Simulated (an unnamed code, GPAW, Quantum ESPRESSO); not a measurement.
# Bands by layer and vacuum level of monolayer Y2CI2, part 4 of 8

How far below the vacuum do the levels of monolayer Y2CI2 lie, and where along the normal do they sit? Spin–orbit coupling is left out of the bands unless a step names it.

unnamed code, Quantum ESPRESSO 7.5 and GPAW 26.7.0; DFT, LDA, plane-wave PAW, default files, scalar-relativistic (the session's first sound run).

So far, gap on the k-mesh (eV): step 2 (the crystal that the slab is cut from) 0.455.

## Step 5: The same cell in Quantum ESPRESSO

This step: DFT, LDA, plane waves, ultrasoft GBRV pseudopotentials, scalar-relativistic (Quantum ESPRESSO 7.5).

The main run's cell is run in Quantum ESPRESSO, with other potentials, to see which digits hang on the program.

scf.in reads:

```
&control
  calculation = 'scf'
  prefix = 'pes'
  outdir = './tmp'
  pseudo_dir = './pp'
  tprnfor = .true.
/
&system
  ibrav = 0
  nat = 5
  ntyp = 3
  ecutwfc = 40.0
  ecutrho = 200.0
  occupations = 'smearing'
  nbnd = 28
  smearing = 'fd'
  degauss = 0.00147
/
&electrons
  conv_thr = 5e-09
  mixing_beta = 0.3
  electron_maxstep = 120
  mixing_mode = 'local-TF'
/
ATOMIC_SPECIES
I 126.9045 i_lda_v1.uspp.F.UPF
Y 88.9058 y_lda_v1.4.uspp.F.UPF
C 12.0110 c_lda_v1.2.uspp.F.UPF
CELL_PARAMETERS angstrom
 3.749051484 0.000000000 0.000000000
 -1.874525742 3.246773825 -0.000000000
 0.000000000 -0.000000000 21.929694581
ATOMIC_POSITIONS crystal
I 0.666666667 0.333333333 0.655129923
Y 0.333333333 0.666666667 0.558711703
C 0.000000000 -0.000000000 0.500000000
Y 0.666666667 0.333333333 0.441288297
I 0.333333333 0.666666667 0.344870077
K_POINTS automatic
12 12 1 0 0 0
```

Launch:

```bash
$ OMP_NUM_THREADS=1 mpirun -n 8 pw.x -nk 8 -in scf.in > scf.out
```

The program printed:

```text
Program PWSCF v.7.5 starts

     This program is part of the open-source Quantum ESPRESSO suite
     for quantum simulation of materials; please cite
         "P. Giannozzi et al., J. Phys.:Condens. Matter 21 395502 (2009);
         "P. Giannozzi et al., J. Phys.:Condens. Matter 29 465901 (2017);
         "P. Giannozzi et al., J. Chem. Phys. 152 154105 (2020);
          URL
     in publications or presentations arising from this work. More details at

     Parallel version (MPI & OpenMP), running on       8 processor cores
     Number of MPI processes:                 8
     Threads/MPI process:                     1

     MPI processes distributed on     1 nodes
     7350 MiB available memory on the printing compute node when the environment starts

     Current dimensions of program PWSCF are:
     Max number of different atomic species (ntypx) = 10
     Max number of k-points (npk) =  40000
     Max angular momentum in pseudopotentials (lmaxx) =  4
     Message from routine setup:
     using ibrav=0 with symmetry is DISCOURAGED, use correct ibrav instead

     K-points division:     npool     =       8
     Subspace diagonalization in iterative solution of the eigenvalue problem:
     a serial algorithm will be used

     G-vector sticks info
     --------------------
     sticks:   dense  smooth     PW     G-vecs:    dense   smooth      PW
     Sum         685     559    163                85987    61589   10045

     Using Slab Decomposition

     bravais-lattice index     =            0
     lattice parameter (alat)  =       7.0847  a.u.
     unit-cell volume          =    1801.3688 (a.u.)^3
     number of atoms/cell      =            5
     number of atomic types    =            3
     number of electrons       =        40.00
     number of Kohn-Sham states=           28
     kinetic-energy cutoff     =      40.0000  Ry
     charge density cutoff     =     200.0000  Ry
     scf convergence threshold =      5.0E-09
     mixing beta               =       0.3000
     number of iterations used =            8  local-TF  mixing
     Exchange-correlation= SLA  PZ   NOGX NOGC
                           (   1   1   0   0   0   0   0)

     celldm(1)=   7.084681  celldm(2)=   0.000000  celldm(3)=   0.000000
     celldm(4)=   0.000000  celldm(5)=   0.000000  celldm(6)=   0.000000

     crystal axes: (cart. coord. in units of alat)
               a(1) = (   1.000000   0.000000   0.000000 )
               a(2) = (  -0.500000   0.866025  -0.000000 )
               a(3) = (   0.000000  -0.000000   5.849398 )

     reciprocal axes: (cart. coord. in units 2 pi/alat)
               b(1) = (  1.000000  0.577350  0.000000 )
               b(2) = ( -0.000000  1.154701  0.000000 )
               b(3) = ( -0.000000  0.000000  0.170958 )

     PseudoPot. # 1 for I  read from file:
     ./pp/i_lda_v1.uspp.F.UPF
     Pseudo is Ultrasoft + core correction, Zval =  7.0
     Generated by new atomic code, or converted to UPF format
     Using radial grid of  893 points,  6 beta functions with:
                l(1) =   0
                l(2) =   0
                l(3) =   1
                l(4) =   1
                l(5) =   2
                l(6) =   2
     Q(r) pseudized with  8 coefficients,  rinner =    1.500   1.500   1.500
                                                       1.500   1.500

     PseudoPot. # 2 for Y  read from file:
     ./pp/y_lda_v1.4.uspp.F.UPF
     Pseudo is Ultrasoft + core correction, Zval = 11.0
     Generated by new atomic code, or converted to UPF format
     Using radial grid of  885 points,  6 beta functions with:
                l(1) =   0
                l(2) =   0
                l(3) =   1
                l(4) =   1
                l(5) =   2
                l(6) =   2
     Q(r) pseudized with  8 coefficients,  rinner =    1.200   1.200   1.200
                                                       1.200   1.200

     PseudoPot. # 3 for C  read from file:
     ./pp/c_lda_v1.2.uspp.F.UPF
     Pseudo is Ultrasoft + core correction, Zval =  4.0
     Generated by new atomic code, or converted to UPF format
     Using radial grid of  721 points,  4 beta functions with:
                l(1) =   0
                l(2) =   0
                l(3) =   1
                l(4) =   1
     Q(r) pseudized with  8 coefficients,  rinner =    1.100   1.100   1.100

     atomic species   valence    mass     pseudopotential
     I                 7.00   126.90450     I ( 1.00)
     Y                11.00    88.90580     Y ( 1.00)
     C                 4.00    12.01100     C ( 1.00)

     12 Sym. Ops., with inversion, found

   Cartesian axes

     site n.     atom                  positions (alat units)
         1        I      tau(   1) = (   0.5000000   0.2886751   3.8321157  )
         2        Y      tau(   2) = (  -0.0000000   0.5773503   3.2681272  )
         3        C      tau(   3) = (   0.0000000   0.0000000   2.9246990  )
         4        Y      tau(   4) = (   0.5000000   0.2886751   2.5812709  )
         5        I      tau(   5) = (  -0.0000000   0.5773503   2.0172824  )

     number of k points=    19  Fermi-Dirac smearing, width (Ry)=  0.0015
                       cart. coord. in units 2pi/alat
        k(    1) = (   0.0000000   0.0000000   0.0000000), wk =   0.0138889
        k(    2) = (   0.0000000   0.0962250   0.0000000), wk =   0.0833333
        k(    3) = (   0.0000000   0.1924501   0.0000000), wk =   0.0833333
        k(    4) = (   0.0000000   0.2886751   0.0000000), wk =   0.0833333
        k(    5) = (   0.0000000   0.3849002   0.0000000), wk =   0.0833333
        k(    6) = (   0.0000000   0.4811252   0.0000000), wk =   0.0833333
        k(    7) = (   0.0000000  -0.5773503   0.0000000), wk =   0.0416667
        k(    8) = (   0.0833333   0.1443376   0.0000000), wk =   0.0833333
        k(    9) = (   0.0833333   0.2405626   0.0000000), wk =   0.1666667
        k(   10) = (   0.0833333   0.3367877   0.0000000), wk =   0.1666667
        k(   11) = (   0.0833333   0.4330127   0.0000000), wk =   0.1666667
        k(   12) = (   0.0833333   0.5292377   0.0000000), wk =   0.1666667
        k(   13) = (   0.1666667   0.2886751   0.0000000), wk =   0.0833333
        k(   14) = (   0.1666667   0.3849002   0.0000000), wk =   0.1666667
        k(   15) = (   0.1666667   0.4811252   0.0000000), wk =   0.1666667
        k(   16) = (   0.1666667   0.5773503   0.0000000), wk =   0.0833333
        k(   17) = (   0.2500000   0.4330127   0.0000000), wk =   0.0833333
        k(   18) = (   0.2500000   0.5292377   0.0000000), wk =   0.1666667
[...]
negative rho (up, down):  1.898E-04 0.000E+00

     total energy              =    -326.93141391 Ry
     estimated scf accuracy    <       0.00000598 Ry

     iteration # 15     ecut=    40.00 Ry     beta= 0.30
     Davidson diagonalization with overlap
     ethr =  1.50E-08,  avg # of iterations =  5.3

     negative rho (up, down):  2.070E-04 0.000E+00

     total energy              =    -326.93141250 Ry
     estimated scf accuracy    <       0.00001268 Ry

     iteration # 16     ecut=    40.00 Ry     beta= 0.30
     Davidson diagonalization with overlap
     ethr =  1.50E-08,  avg # of iterations =  4.9

     negative rho (up, down):  2.745E-04 0.000E+00

     total energy              =    -326.93141566 Ry
     estimated scf accuracy    <       0.00000333 Ry

     iteration # 17     ecut=    40.00 Ry     beta= 0.30
     Davidson diagonalization with overlap
     ethr =  8.33E-09,  avg # of iterations =  3.0

     negative rho (up, down):  2.794E-04 0.000E+00

     total energy              =    -326.93141629 Ry
     estimated scf accuracy    <       0.00000003 Ry

     iteration # 18     ecut=    40.00 Ry     beta= 0.30
     Davidson diagonalization with overlap
     ethr =  8.52E-11,  avg # of iterations =  5.5

     negative rho (up, down):  2.804E-04 0.000E+00

     total energy              =    -326.93141630 Ry
     estimated scf accuracy    <       0.00000005 Ry

     iteration # 19     ecut=    40.00 Ry     beta= 0.30
     Davidson diagonalization with overlap
     ethr =  8.52E-11,  avg # of iterations =  4.0

     negative rho (up, down):  2.811E-04 0.000E+00

     total energy              =    -326.93141631 Ry
     estimated scf accuracy    <          8.2E-09 Ry

     iteration # 20     ecut=    40.00 Ry     beta= 0.30
     Davidson diagonalization with overlap
     ethr =  2.06E-11,  avg # of iterations =  2.0

     negative rho (up, down):  2.781E-04 0.000E+00

     End of self-consistent calculation

          k = 0.0000 0.0000 0.0000 (  7661 PWs)   bands (ev):

   -40.2527 -40.1775 -20.6927 -20.2067 -20.2067 -20.2053 -20.1196 -20.1196
   -12.1567 -12.1043  -7.1843  -3.0319  -2.2269  -0.3586  -0.3586  -0.2418
     0.4148   0.4148   1.1790   1.1790   3.4394   3.4394   3.6385   4.7633
     5.1095   5.4957   5.4958   5.5354

          k = 0.0000 0.0962 0.0000 (  7665 PWs)   bands (ev):

   -40.2497 -40.1767 -20.6829 -20.2689 -20.2166 -20.1712 -20.1415 -20.1208
   -12.1043 -12.0581  -7.1430  -2.9394  -2.2757  -0.3928  -0.3341  -0.2947
     0.1063   0.3392   0.7354   1.0477   3.2339   3.5878   3.7218   4.8784
     5.1292   5.4374   5.5118   5.5610

          k = 0.0000 0.1925 0.0000 (  7687 PWs)   bands (ev):

   -40.2410 -40.1747 -20.6573 -20.3580 -20.2419 -20.2059 -20.1509 -20.1257
   -11.9579 -11.9271  -7.0360  -2.6959  -2.3444  -0.9641  -0.8016  -0.2989
    -0.0289   0.1354   0.1543   0.7992   2.7102   3.8850   3.9598   4.6645
     5.1336   5.5769   5.8763   6.0574

          k = 0.0000 0.2887 0.0000 (  7688 PWs)   bands (ev):

   -40.2286 -40.1726 -20.6295 -20.4604 -20.2738 -20.2726 -20.1520 -20.1347
   -11.7485 -11.7357  -6.9028  -2.4548  -2.2470  -1.9050  -1.7378  -0.3531
    -0.1229  -0.0078   0.0580   0.6528   2.1525   4.0232   4.4690   4.7150
     5.0828   5.7430   6.3733   6.4898

          k = 0.0000 0.3849 0.0000 (  7696 PWs)   bands (ev):

   -40.2150 -40.1716 -20.6268 -20.5477 -20.3123 -20.3039 -20.1655 -20.1454
   -11.5277 -11.5248  -6.7792  -2.7720  -2.6656  -2.2555  -1.9110  -0.5247
    -0.3379  -0.1625   0.1776   0.6510   1.7263   4.2788   4.8753   5.0476
     5.0494   6.0843   6.6092   6.7410

          k = 0.0000 0.4811 0.0000 (  7706 PWs)   bands (ev):

   -40.2034 -40.1725 -20.6633 -20.5888 -20.3251 -20.3113 -20.1868 -20.1538
[...]
5.6144   6.4244   6.4329   6.5044

          k = 0.0000-0.5774 0.0000 (  7720 PWs)   bands (ev):

[...]
5.9626   6.1444   6.1716   6.3743

          k = 0.0833 0.1443 0.0000 (  7675 PWs)   bands (ev):

[...]
5.1164   5.5871   5.5925   5.8162

          k = 0.0833 0.2406 0.0000 (  7661 PWs)   bands (ev):

[...]
5.2169   5.6267   6.0847   6.2491

          k = 0.0833 0.3368 0.0000 (  7699 PWs)   bands (ev):

[...]
5.2848   5.8916   6.3562   6.6836

          k = 0.0833 0.4330 0.0000 (  7693 PWs)   bands (ev):

[...]
5.6557   6.1377   6.4748   6.8369

          k = 0.0833 0.5292 0.0000 (  7714 PWs)   bands (ev):

[...]
5.9125   6.0855   6.3113   6.6177

          k = 0.1667 0.2887 0.0000 (  7673 PWs)   bands (ev):

[...]
5.4070   5.7926   6.3381   6.7287

          k = 0.1667 0.3849 0.0000 (  7690 PWs)   bands (ev):

[...]
5.8476   6.1117   6.4326   6.9045

          k = 0.1667 0.4811 0.0000 (  7706 PWs)   bands (ev):

[...]
5.8532   6.3717   6.4240   6.8192

          k = 0.1667 0.5774 0.0000 (  7719 PWs)   bands (ev):

[...]
5.6945   6.4119   6.5827   6.6472

          k = 0.2500 0.4330 0.0000 (  7725 PWs)   bands (ev):

[...]
-11.2952 -11.2905  -6.6470  -2.9500  -2.9201  -1.8217  -1.7786  -1.6926
    -1.6174  -0.3055   0.0931   0.4062   2.9659   3.3332   5.2538   5.3225
     5.8184   6.5443   6.7866   7.0801

          k = 0.2500 0.5292 0.0000 (  7730 PWs)   bands (ev):

   -40.1898 -40.1769 -20.6053 -20.5615 -20.4842 -20.2868 -20.2256 -20.1859
   -11.2040 -11.1994  -6.6000  -3.0430  -2.9953  -2.0871  -2.0379  -1.6408
    -1.6325  -0.3749  -0.0327   0.4986   3.0405   3.8521   4.8680   5.1878
     5.7766   6.5514   6.8376   7.1576

          k = 0.3333 0.5774 0.0000 (  7755 PWs)   bands (ev):

   -40.1823 -40.1823 -20.5545 -20.5545 -20.5501 -20.3009 -20.2072 -20.2072
   -11.1679 -11.1679  -6.5837  -2.7066  -2.6817  -2.5948  -2.5948  -1.5866
    -1.5866  -0.2375  -0.2375   0.5228   3.5892   4.0318   4.0318   5.0473
     6.1818   6.1818   7.1451   7.1642

     the Fermi energy is     1.2737 ev

!    total energy              =    -326.93141632 Ry
     estimated scf accuracy    <          9.5E-10 Ry
     smearing contrib. (-TS)   =      -0.00000431 Ry
     internal energy E=F+TS    =    -326.93141201 Ry

     The total energy is F=E-TS. E is the sum of the following terms:
     one-electron contribution =   -1328.86268579 Ry
     hartree contribution      =     670.76177988 Ry
     xc contribution           =    -153.42197241 Ry
     ewald contribution        =     484.59146632 Ry

     convergence has been achieved in  20 iterations

     negative rho (up, down):  2.781E-04 0.000E+00

     Forces acting on atoms (cartesian axes, Ry/au):

     atom    1 type  1   force =     0.00000000   -0.00000000    0.00492542
     atom    2 type  2   force =     0.00000000   -0.00000000    0.00266024
     atom    3 type  3   force =     0.00000000    0.00000000    0.00000000
     atom    4 type  2   force =    -0.00000000   -0.00000000   -0.00266024
     atom    5 type  1   force =     0.00000000    0.00000000   -0.00492542

     Total force =     0.007917     Total SCF correction =     0.000054

     XML data file, charge density, pseudopotentials, collected wavefunctions

     Called by init_run:

     Called by electrons:

     Called by c_bands:

     Called by *egterg:

     Called by h_psi:

     General routines

     Parallel routines

=------------------------------------------------------------------------------=
   JOB DONE.
=------------------------------------------------------------------------------=
```

Numbers from this step:

* free energy: -4448.1285 eV
* Fermi energy: 1.274 eV
* gap on the k-mesh: 0.1978 eV

## Step 6: Quantum ESPRESSO: planar potential

pp.x writes the bare plus Hartree potential and average.x takes its planar mean, whose flat part in the vacuum is the vacuum level.

pp.in reads:

```
&inputpp
  prefix = 'pes'
  outdir = './tmp'
  filplot = 'v.dat'
  plot_num = 11
/
```

average.in reads:

```
1
v.dat
1.0
400
3
3.779
```

Launch:

```bash
$ OMP_NUM_THREADS=1 pp.x -in pp.in > pp.out
$ OMP_NUM_THREADS=1 average.x < average.in > average.out
```

The program printed:

```text
[banner, memory and clock lines left out]
Program POST-PROC v.7.5 starts

          URL

     ./tmp/pes.save/

     IMPORTANT: XC functional enforced from input :
     Exchange-correlation= PZ
                           (   1   1   0   0   0   0   0)
     Any further DFT definition will be discarded
     Please, verify this is what you really want

     G-vector sticks info

     Check: negative core charge=   -0.000002

     negative rho (up, down):  2.781E-04 0.000E+00

     Calling punch_plot, plot_num =  11
     Writing data to file  v.dat
     Message from routine chdens:
     namelist plot not found or invalid, exiting
```

Numbers from this step:

- ionisation potential, upper face: 5.114 eV
- upper vacuum level less the lowest empty level (Kohn–Sham affinity): 4.916 eV
- ionisation potential, lower face: 5.114 eV

The planar mean, electrostatic potential oscillates, so the rows of the table below give means over windows of 1.92 Å about each position, cut where the curve ends. Its maxima inside the range that stand out by 2 % of the span (Å: eV): 8.6: -1.49, 10.5: -3.89, 11.4: -3.89, 13.3: -1.49. Its minima: 7.6: -15.5, 9.6: -17.6, 11.0: -5.33, 12.3: -17.6, 14.4: -15.5.

From the valence-band maximum. Planar mean, electrostatic potential against z; means over each step:

```tsv
z (Å)	planar mean, electrostatic potential (eV)
0.96	5.11
2.88	5.11
4.80	5.07
6.72	-3.29
8.64	-7.98
10.56	-7.80
12.48	-9.56
14.40	-8.53
16.32	4.54
18.24	5.11
20.16	5.11
```

[end of part 4 of 8]

[Logs are printed without paths, hosts, clocks, repeated set-up lines and the standing remarks that a program may print on its own settings, such as how far it seeks lower states.]

[Hosts, paths, dates, database ids (printed as entryN), source tags and the programs' standing remarks are cut or masked in the printed files.]

[Maps of the electrostatic potential energy from the unnamed code leave out the sawtooth potential of an applied field or a dipole correction, so their vacuum need not be flat; work functions include it.]
